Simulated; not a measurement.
In doubt: masses and optical values from hybrid runs of this build are listed as unsure (in some of the runs), which bears on the screening that GW takes from such a start.

Consider ZnWO4 (P2/c).

It takes space group P2/c (No. 13, monoclinic). The conventional cell has a = 4.699 Å, b = 5.729 Å, c = 4.937 Å, α = 90.00°, β = 90.61°, γ = 90.00°. Nearest to Zn lie 6 O at 2.03 to 2.23 Å. Nearest to W lie 6 O at 1.80 to 2.14 Å. Nearest to O lie 2 W at 1.92 to 2.14 Å and 1 Zn at 2.03 Å. O has 1 W at 1.80 Å and 2 Zn at 2.09 to 2.23 Å nearest. Farther neighbours and most contacts between anions are not listed.

```
Zn W O
1.0
     4.69860    0.00000    0.00000
     0.00000    5.72930    0.00000
    -0.05299    0.00000    4.93642
Zn W O
2 2 8
Cartesian
  2.3361 3.9188 1.2341
  2.3096 1.8105 3.7023
  -0.0132 1.0461 1.2341
  -0.0397 4.6832 3.7023
  0.9695 0.6021 4.6220
  3.6496 0.6021 2.7827
  3.6761 5.1272 0.3144
  0.9960 5.1272 2.1538
  1.1840 2.1640 1.9726
  3.4881 2.1640 0.4956
  3.4616 3.5653 2.9638
  1.1575 3.5653 4.4408
```

The cell and positions come from the Crystallography Open Database and are kept as given unless a step says otherwise. Spin-orbit coupling is left out unless a run names it.

Gaps computed with an electronic-structure code without a self-energy: HSE06 4.42 eV.

Question: Estimate the G0W0@HSE06 gap with 4×4×4 mesh, 790 empty bands, screening to 190 eV, hard PAW files.

About 4.91 eV: on its mesh the run moves the gap from 4.44 eV by +0.47 eV. Bands and cutoff are finite, so the gap is not at the basis limit. The miss can reach some tenths of an eV and take either sign; the mesh is an error of its own. A d shell, filled or nearly so, lies near the gap. One-shot GW converges very slowly in bands there, not always from below, and on a semilocal start the gap tends to come out low; starts rich in exact exchange can overshoot instead. The many-body steps are scalar-relativistic: spin-orbit coupling is not in them.

What the underlying runs cost (HSE06, ZnWO4, 12 atoms, k-mesh 4×4×4), all on 1 × NVIDIA H100 80GB HBM3 (shared by up to 3 runs) with 4 threads of AMD EPYC 7R13 (Zen 3), shared host:

| run | cutoff | empty bands | screening cutoff | frequencies | wall time |
| --- | --- | --- | --- | --- | --- |
| SCF and bands | 420 eV | – | – | – | 42 s |
| G0W0 | 930 eV | 790 | 190 eV | contour deformation | 12 min |

[Paths, hosts, dates, memory and timing lines, banners, echoed tables and standing remarks are left out of the program output.]

[Logs are printed without paths, hosts, clocks, repeated set-up lines and the standing remarks that a program may print on its own settings, such as how far it seeks lower states.]

[Runs of the session that timed out or met a known fault of the program may be left out.]

[Cells called generated may have been cut or substituted from an entry of the Crystallography Open Database or the Materials Project.]

[Hosts, paths, dates, database ids (printed as entryN), source tags and the programs' standing remarks are cut or masked in the printed files.]
